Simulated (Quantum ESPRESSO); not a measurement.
Au (Gold): phonons by linear response. The structure is cubic, space group Fm-3m (No. 225). The conventional cell has a = 4.045 Å, b = 4.045 Å, c = 4.045 Å, α = 90.00°, β = 90.00°, γ = 90.00°. Nearest to Au lie 12 Au at 2.86 Å. The calculation used DFT LDA, scalar-relativistic, plane waves, GBRV ultrasoft pseudopotentials in Quantum ESPRESSO 7.5, with cutoff 40 Ry, 16×16×16 k-mesh, Marzari-Vanderbilt occupations, smearing width 0.02 Ry, response threshold 1.00e-18, 4×4×4 q-mesh in one of its runs. The space group after relaxation is Fm-3m, the volume per atom is 16.5 Å³ and the q mesh is 4×4×4. The lowest mode on the q mesh (acoustic ones at the zone centre apart) is 38.9 cm⁻¹ and the zero-point energy per atom is 17.4 meV. The heat capacity at 300 K is 24.5 J/(mol atoms K) and the vibrational entropy at 300 K is 47.2 J/(mol atoms K). The imaginary modes on the q mesh are none. Au (Gold) is dynamically stable on the 4×4×4 mesh; its spectrum reaches 161 cm⁻¹. These are harmonic frequencies at zero temperature: anharmonic shifts and linewidths and thermal expansion are left out. The database entry behind the starting cell differs from later determinations by our own check (0.1 to 0.3 % short, probably kX units). Spin-orbit coupling is left out, which can matter for the heavy elements here. In a metal the frequencies hang on the k mesh and the smearing, most of all near Kohn anomalies.

Wall times in the study that this comes from, which may hold more runs than are used here (LDA, Au, 1 atom), on shared hosts:

| program | run | k-mesh | cutoff | q-mesh | hardware | runs | wall time |
| --- | --- | --- | --- | --- | --- | --- | --- |
| Quantum ESPRESSO's pw.x | SCF | 8×8×8 | 40 Ry | – | 4 MPI ranks of Intel Xeon 6975P-C (Granite Rapids) | 1 | 2.2 s |
| Quantum ESPRESSO's pw.x | cell relaxation | 16×16×16 | 48 Ry | – | 4 MPI ranks of Intel Xeon 6975P-C (Granite Rapids) | 1 | 10 s |
| Quantum ESPRESSO's pw.x | SCF | 16×16×16 | 40 Ry | – | 4 MPI ranks of Intel Xeon 6975P-C (Granite Rapids) | 1 | 5.5 s |
| Quantum ESPRESSO's ph.x | phonons by linear response | 16×16×16 | 40 Ry | 4×4×4 | 4 MPI ranks of Intel Xeon 6975P-C (Granite Rapids) | 1 | 9.4 min |
| Quantum ESPRESSO's q2r.x | real-space force constants | 16×16×16 | 40 Ry | 4×4×4 | 1 thread of Intel Xeon 6975P-C (Granite Rapids) | 1 | 0.72 s |
| Quantum ESPRESSO's matdyn.x | phonon dispersion | 16×16×16 | 40 Ry | 4×4×4 | 1 thread of Intel Xeon 6975P-C (Granite Rapids) | 2 | 0.64 to 0.65 s each |
| Quantum ESPRESSO's matdyn.x | phonon density of states | 16×16×16 | 40 Ry | 4×4×4 | 1 thread of Intel Xeon 6975P-C (Granite Rapids) | 1 | 2.8 s |

Each time is that of one step. Some steps read the files of earlier runs, which need not all be listed here.

[Hosts, paths, dates, database ids (printed as entryN), source tags and the programs' standing remarks are cut or masked in the printed files.]
